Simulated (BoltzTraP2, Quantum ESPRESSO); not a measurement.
## GaN: band edges, effective masses and transport

Wanted: the gap, valleys, effective masses and constant-relaxation-time transport of GaN.

Main program and level: Quantum ESPRESSO 7.5; DFT PBEsol, scalar-relativistic, plane waves, PseudoDojo norm-conserving pseudopotentials.

**Measured values to reproduce.**

For GaN, wurtzite (bulk crystal), “Thermoelectric Properties of GaN with Carrier Concentration Modulation: An Experimental and Theoretical Investigation” (2020, arxiv:2008.11387) quotes earlier work: band gap (direct gap at Gamma, literature experimental value) 3.4 eV [Rounded literature gap quoted in passing in the theory part; sample, method and …].

For GaN, wurtzite (literature value used as model input), “Temperature dependent photon emission spectra of free excitons in phonon field of GaN” (2005, arxiv:cond-mat/0501724) quotes earlier work: effective mass (electron effective mass, quoted measured value) 0.2 m0 [literature value quoted in passing as well measured; method, direction and temperature …].

The database entry behind the starting cell differs from later determinations by our own check (about 0.3 % short, ideal inner coordinate), so it need not match the best structure at ambient conditions.

**1. Starting point**

Symmetry: P6_3mc, No. 186, hexagonal system. Conventional cell: a = 3.180 Å, b = 3.180 Å, c = 5.166 Å, α = 90.00°, β = 90.00°, γ = 120.00°. Nearest to Ga lie 4 N at 1.94 to 1.95 Å. Nearest to N lie 4 Ga at 1.94 to 1.95 Å. Farther neighbours and most contacts between anions are not listed.

**2. A first look on a coarse mesh**

A coarse mesh with broad smearing shows cheaply whether there is a gap and how far the cell is from rest. The later settings follow from it.

probe.in

```
 &control
    calculation='scf',
    prefix='x',
    outdir='./tmp',
    pseudo_dir='./pseudo',
    tprnfor=.true.,
    tstress=.true.,
    verbosity='high',
 /
 &system
    ibrav=0,
    nat=4,
    ntyp=2,
    ecutwfc=84.0,
    occupations='smearing',
    smearing='gaussian',
    degauss=0.01,
 /
 &electrons
    conv_thr=1.0d-07,
    mixing_beta=0.7,
    electron_maxstep=100,
 /
ATOMIC_SPECIES
 Ga     69.7230  Ga.upf
 N      14.0070  N.upf
CELL_PARAMETERS angstrom
     3.180000000    0.000000000    0.000000000
    -1.590000000    2.753961000    0.000000000
     0.000000000    0.000000000    5.166000000
ATOMIC_POSITIONS crystal
 Ga     0.333333000   0.666667000   0.000000000
 Ga     0.666667000   0.333333000   0.500000000
 N      0.333333000   0.666667000   0.375000000
 N      0.666667000   0.333333000   0.875000000
K_POINTS automatic
 6 6 4 0 0 0
```

Started as:

```
$ OMP_NUM_THREADS=1 mpirun -n 8 pw.x -nk 8 -in probe.in > probe.out
```

The log of the run:

```text
Program PWSCF v.7.5

     This program is part of the open-source Quantum ESPRESSO suite
     for quantum simulation of materials; please cite
         "P. Giannozzi et al., J. Phys.:Condens. Matter 21 395502 (2009);
         "P. Giannozzi et al., J. Phys.:Condens. Matter 29 465901 (2017);
         "P. Giannozzi et al., J. Chem. Phys. 152 154105 (2020);
     in publications or presentations arising from this work. More details at

     Message from routine setup:
     using ibrav=0 with symmetry is DISCOURAGED, use correct ibrav instead

     G-vector sticks info
     --------------------
     sticks:   dense  smooth     PW     G-vecs:    dense   smooth      PW
     Sum         847     847    253                31863    31863    5107

     Using Slab Decomposition

     bravais-lattice index     =            0
     lattice parameter (alat)  =       6.0093  a.u.
     unit-cell volume          =     305.3064 (a.u.)^3
     number of atoms/cell      =            4
     number of atomic types    =            2
     number of electrons       =        36.00
     number of Kohn-Sham states=           22
     kinetic-energy cutoff     =      84.0000  Ry
     charge density cutoff     =     336.0000  Ry
     scf convergence threshold =      1.0E-07
     mixing beta               =       0.7000
     number of iterations used =            8  plain     mixing
     Exchange-correlation= PBESOL
                           (   1   4  10   8   0   0   0)

     celldm(1)=   6.009329  celldm(2)=   0.000000  celldm(3)=   0.000000
     celldm(4)=   0.000000  celldm(5)=   0.000000  celldm(6)=   0.000000

     crystal axes: (cart. coord. in units of alat)
               a(1) = (   1.000000   0.000000   0.000000 )
               a(2) = (  -0.500000   0.866025   0.000000 )
               a(3) = (   0.000000   0.000000   1.624528 )

     reciprocal axes: (cart. coord. in units 2 pi/alat)
               b(1) = (  1.000000  0.577350 -0.000000 )
               b(2) = (  0.000000  1.154700  0.000000 )
               b(3) = (  0.000000 -0.000000  0.615563 )

     PseudoPot. # 1 for Ga read from file:
     ./pseudo/Ga.upf
     Pseudo is Norm-conserving + core correction, Zval = 13.0
     Using radial grid of 1902 points,  6 beta functions with:
                l(1) =   0
                l(2) =   0
                l(3) =   1
                l(4) =   1
                l(5) =   2
                l(6) =   2

     PseudoPot. # 2 for N  read from file:
     ./pseudo/N.upf
     Pseudo is Norm-conserving + core correction, Zval =  5.0
     Using radial grid of 1058 points,  4 beta functions with:
                l(1) =   0
                l(2) =   0
                l(3) =   1
                l(4) =   1

     atomic species   valence    mass     pseudopotential
     Ga               13.00    69.72300     Ga( 1.00)
     N                 5.00    14.00700     N ( 1.00)

     12 Sym. Ops. (no inversion) found ( 6 have fractional translation)

                                    s                        frac. trans.

      isym =  1     identity

 cryst.   s( 1) = (     1          0          0      )
                  (     0          1          0      )
                  (     0          0          1      )

 cart.    s( 1) = (  1.0000000  0.0000000  0.0000000 )
                  (  0.0000000  1.0000000  0.0000000 )
                  (  0.0000000  0.0000000  1.0000000 )

      isym =  2     180 deg rotation - cart. axis [0,0,1]

 cryst.   s( 2) = (    -1          0          0      )    f =(  0.0000000 )
                  (     0         -1          0      )       (  0.0000000 )
                  (     0          0          1      )       ( -0.5000000 )

 cart.    s( 2) = ( -1.0000000  0.0000000  0.0000000 )    f =(  0.0000000 )
                  (  0.0000000 -1.0000000  0.0000000 )       (  0.0000000 )
                  (  0.0000000  0.0000000  1.0000000 )       ( -0.8122642 )

      isym =  3      60 deg rotation - cryst. axis [0,0,1]

 cryst.   s( 3) = (     1          1          0      )    f =(  0.0000010 )
                  (    -1          0          0      )       (  0.0000000 )
                  (     0          0          1      )       ( -0.5000000 )

 cart.    s( 3) = (  0.5000000 -0.8660253  0.0000000 )    f =(  0.0000010 )
                  (  0.8660255  0.5000000  0.0000000 )       (  0.0000000 )
                  (  0.0000000  0.0000000  1.0000000 )       ( -0.8122642 )

      isym =  4      60 deg rotation - cryst. axis [0,0,-1]

 cryst.   s( 4) = (     0         -1          0      )    f =(  0.0000000 )
                  (     1          1          0      )       ( -0.0000010 )
                  (     0          0          1      )       ( -0.5000000 )

 cart.    s( 4) = (  0.5000000  0.8660253  0.0000000 )    f =(  0.0000005 )
                  ( -0.8660255  0.5000000  0.0000000 )       ( -0.0000009 )
                  (  0.0000000  0.0000000  1.0000000 )       ( -0.8122642 )

      isym =  5     120 deg rotation - cryst. axis [0,0,1]

 cryst.   s( 5) = (     0          1          0      )
                  (    -1         -1          0      )
                  (     0          0          1      )

 cart.    s( 5) = ( -0.5000000 -0.8660253  0.0000000 )
                  (  0.8660255 -0.5000000  0.0000000 )
                  (  0.0000000  0.0000000  1.0000000 )

      isym =  6     120 deg rotation - cryst. axis [0,0,-1]

 cryst.   s( 6) = (    -1         -1          0      )
                  (     1          0          0      )
                  (     0          0          1      )

 cart.    s( 6) = ( -0.5000000  0.8660253  0.0000000 )
                  ( -0.8660255 -0.5000000  0.0000000 )
                  (  0.0000000  0.0000000  1.0000000 )

      isym =  7     inv. 180 deg rotation - cart. axis [0,1,0]

 cryst.   s( 7) = (     1          0          0      )    f =(  0.0000010 )
                  (    -1         -1          0      )       (  0.0000000 )
                  (     0          0          1      )       ( -0.5000000 )

 cart.    s( 7) = (  1.0000000  0.0000000  0.0000000 )    f =(  0.0000010 )
                  (  0.0000000 -1.0000000  0.0000000 )       (  0.0000000 )
                  (  0.0000000  0.0000000  1.0000000 )       ( -0.8122642 )

      isym =  8     inv. 180 deg rotation - cart. axis [1,0,0]

 cryst.   s( 8) = (    -1          0          0      )
                  (     1          1          0      )
                  (     0          0          1      )

 cart.    s( 8) = ( -1.0000000  0.0000000  0.0000000 )
                  (  0.0000000  1.0000000  0.0000000 )
[...]
occupation numbers
[...]
k = 0.0000-0.5774 0.0000 (  3992 PWs)   bands (ev):

[...]
occupation numbers
[...]
k = 0.0000-0.5774 0.1539 (  3974 PWs)   bands (ev):

[...]
occupation numbers
[...]
k = 0.0000-0.5774-0.3078 (  3968 PWs)   bands (ev):

[...]
occupation numbers
[...]
k = 0.1667 0.2887 0.0000 (  3963 PWs)   bands (ev):

[...]
occupation numbers
[...]
k = 0.1667 0.2887 0.1539 (  3973 PWs)   bands (ev):

[...]
occupation numbers
[...]
k = 0.1667 0.2887-0.3078 (  3966 PWs)   bands (ev):

[...]
occupation numbers
[...]
k = 0.1667 0.4811 0.0000 (  3974 PWs)   bands (ev):

[...]
occupation numbers
[...]
k = 0.1667 0.4811 0.1539 (  3968 PWs)   bands (ev):

[...]
occupation numbers
[...]
k = 0.1667 0.4811-0.3078 (  3968 PWs)   bands (ev):

[...]
occupation numbers
[...]
k = 0.3333 0.5774 0.0000 (  3987 PWs)   bands (ev):

[...]
occupation numbers
[...]
1.0000   1.0000   0.0000   0.0000   0.0000   0.0000

          k = 0.3333 0.5774 0.1539 (  3978 PWs)   bands (ev):

    -4.3093  -4.3093  -2.8469  -2.7306  -2.7306  -2.6645  -2.6009  -2.6009
    -2.5995  -2.5841  -0.7682  -0.7682   4.7738   4.7738   5.5701   7.3992
     8.4198   8.4199  16.4387  17.8881  17.8882  18.7753

     occupation numbers
     1.0000   1.0000   1.0000   1.0000   1.0000   1.0000   1.0000   1.0000
     1.0000   1.0000   1.0000   1.0000   1.0000   1.0000   1.0000   1.0000
     1.0000   1.0000   0.0000   0.0000   0.0000   0.0000

          k = 0.3333 0.5774-0.3078 (  3942 PWs)   bands (ev):

    -4.2852  -4.2851  -2.7643  -2.7643  -2.7448  -2.7447  -2.6075  -2.6075
    -2.5813  -2.5813  -0.7604  -0.7604   4.4192   4.4193   6.3883   6.3883
     9.1529   9.1529  17.1014  17.1014  17.8895  17.8896

     occupation numbers
     1.0000   1.0000   1.0000   1.0000   1.0000   1.0000   1.0000   1.0000
     1.0000   1.0000   1.0000   1.0000   1.0000   1.0000   1.0000   1.0000
     1.0000   1.0000   0.0000   0.0000   0.0000   0.0000

     the Fermi energy is    12.0499 ev

!    total energy              =    -346.92258953 Ry
     estimated scf accuracy    <       0.00000003 Ry
     smearing contrib. (-TS)   =      -0.00000000 Ry
     internal energy E=F+TS    =    -346.92258953 Ry

     The total energy is F=E-TS. E is the sum of the following terms:
     one-electron contribution =    -104.63513156 Ry
     hartree contribution      =      86.93797092 Ry
     xc contribution           =     -95.21848674 Ry
     ewald contribution        =    -234.00694216 Ry

     convergence has been achieved in   9 iterations

     Forces acting on atoms (cartesian axes, Ry/au):

     atom    1 type  1   force =    -0.00000000   -0.00000000   -0.00520824
     atom    2 type  1   force =    -0.00000000    0.00000000   -0.00520824
     atom    3 type  2   force =     0.00000000    0.00000000    0.00520824
     atom    4 type  2   force =     0.00000000    0.00000000    0.00520824
     The non-local contrib.  to forces
     atom    1 type  1   force =     0.00000000    0.00000000   -0.00741665
     atom    2 type  1   force =     0.00000000    0.00000000   -0.00741665
     atom    3 type  2   force =    -0.00000000   -0.00000000    0.00645611
     atom    4 type  2   force =     0.00000000    0.00000000    0.00645611
     The ionic contribution  to forces
     atom    1 type  1   force =     0.00003249   -0.00001732    0.03917204
     atom    2 type  1   force =    -0.00003249    0.00001732    0.03917204
     atom    3 type  2   force =     0.00002916   -0.00001562   -0.03917204
     atom    4 type  2   force =    -0.00002916    0.00001562   -0.03917204
     The local contribution  to forces
     atom    1 type  1   force =     0.00016411   -0.00009587   -0.03666761
     atom    2 type  1   force =    -0.00049233    0.00028537   -0.03669064
     atom    3 type  2   force =     0.00002028   -0.00001257    0.03824128
     atom    4 type  2   force =    -0.00006084    0.00003599    0.03826950
     The core correction contribution to forces
[...]
The Hubbard contrib.    to forces
     atom    1 type  1   force =     0.00000000    0.00000000    0.00000000
     atom    2 type  1   force =     0.00000000    0.00000000    0.00000000
     atom    3 type  2   force =     0.00000000    0.00000000    0.00000000
     atom    4 type  2   force =     0.00000000    0.00000000    0.00000000
     The SCF correction term to forces
     atom    1 type  1   force =     0.00000000   -0.00000000    0.00008116
     atom    2 type  1   force =    -0.00000000    0.00000000    0.00008116
     atom    3 type  2   force =     0.00000000   -0.00000000    0.00000298
     atom    4 type  2   force =    -0.00000000    0.00000000    0.00000298

     Total force =     0.010416     Total SCF correction =     0.000115

     Computing stress (Cartesian axis) and pressure

          total   stress  (Ry/bohr**3)                   (kbar)     P=       12.42
   0.00003888   0.00000000   0.00000000            5.72        0.00        0.00
   0.00000000   0.00003888   0.00000000            0.00        5.72        0.00
  -0.00000000  -0.00000000   0.00017546           -0.00       -0.00       25.81

     kinetic stress (kbar)  89998.56     -0.00      0.00
                               -0.00  89998.55     -0.00
                                0.00     -0.00  90003.57

     local   stress (kbar)   5812.60     -0.07      0.00
                               -0.07   5812.51     -0.00
                                0.00     -0.00   2948.36

     nonloc. stress (kbar) -60370.76      0.00      0.00
                                0.00 -60370.75      0.00
                                0.00      0.00 -60367.56

     hartree stress (kbar)  13571.16     -0.00      0.00
                               -0.00  13571.16      0.00
                                0.00      0.00  14746.81

     exc-cor stress (kbar)  13047.64      0.00      0.00
                                0.00  13047.64     -0.00
                                0.00     -0.00  13048.44

     corecor stress (kbar) -23903.19      0.00     -0.00
                                0.00 -23903.19      0.00
                               -0.00      0.00 -23903.26

     ewald   stress (kbar) -38150.29      0.10     -0.00
                                0.10 -38150.18     -0.00
                               -0.00     -0.00 -36450.55

     hubbard stress (kbar)      0.00      0.00      0.00
                                0.00      0.00      0.00
                                0.00      0.00      0.00

     DFT-D   stress (kbar)      0.00      0.00      0.00
[...]
XDM     stress (kbar)      0.00      0.00      0.00
[...]
dft-nl  stress (kbar)      0.00      0.00      0.00
                                0.00      0.00      0.00
                                0.00      0.00      0.00

     TS-vdW  stress (kbar)      0.00      0.00      0.00
                                0.00      0.00      0.00
                                0.00      0.00      0.00

     MDB     stress (kbar)      0.00      0.00      0.00
                                0.00      0.00      0.00
                                0.00      0.00      0.00

     3D-RISM stress (kbar)      0.00      0.00      0.00
                                0.00      0.00      0.00
                                0.00      0.00      0.00

     Writing all to output data dir ./tmp/x.save/ :
     XML data file, charge density, pseudopotentials, collected wavefunctions

   JOB DONE.
```

Wall time 4.6 s (8 MPI ranks of Arm Neoverse V2, shared host); peak memory 0.08 GiB.

A gap read on the k-mesh alone can miss the band edges.

Numbers from this step:

| Quantity | Value |
| --- | --- |
| free energy | -4720.1223 eV |
| energy per atom | -1180.0306 eV |
| volume per atom | 11.31 Å³ |
| pressure | 1.242 GPa |
| gap on the ground-state mesh | 1.947 eV |

Force by atom:

```tsv
atom	x (eV/Å)	y (eV/Å)	z (eV/Å)	size
Ga1	0.000	0.000	-0.134	0.134
Ga2	0.000	0.000	-0.134	0.134
N3	0.000	0.000	0.134	0.134
N4	0.000	0.000	0.134	0.134
```

The cell starts compressed (1.2 GPa), and the mesh shows a gap of 1.95 eV.

(Part 1 of 4 ends here.)

[Launcher and loader lines and one remark on files are left out of these logs.]

[Logs are printed without paths, hosts, clocks, repeated set-up lines and the standing remarks that a program may print on its own settings, such as how far it seeks lower states.]

[Hosts, paths, dates, database ids (printed as entryN), source tags and the programs' standing remarks are cut or masked in the printed files.]
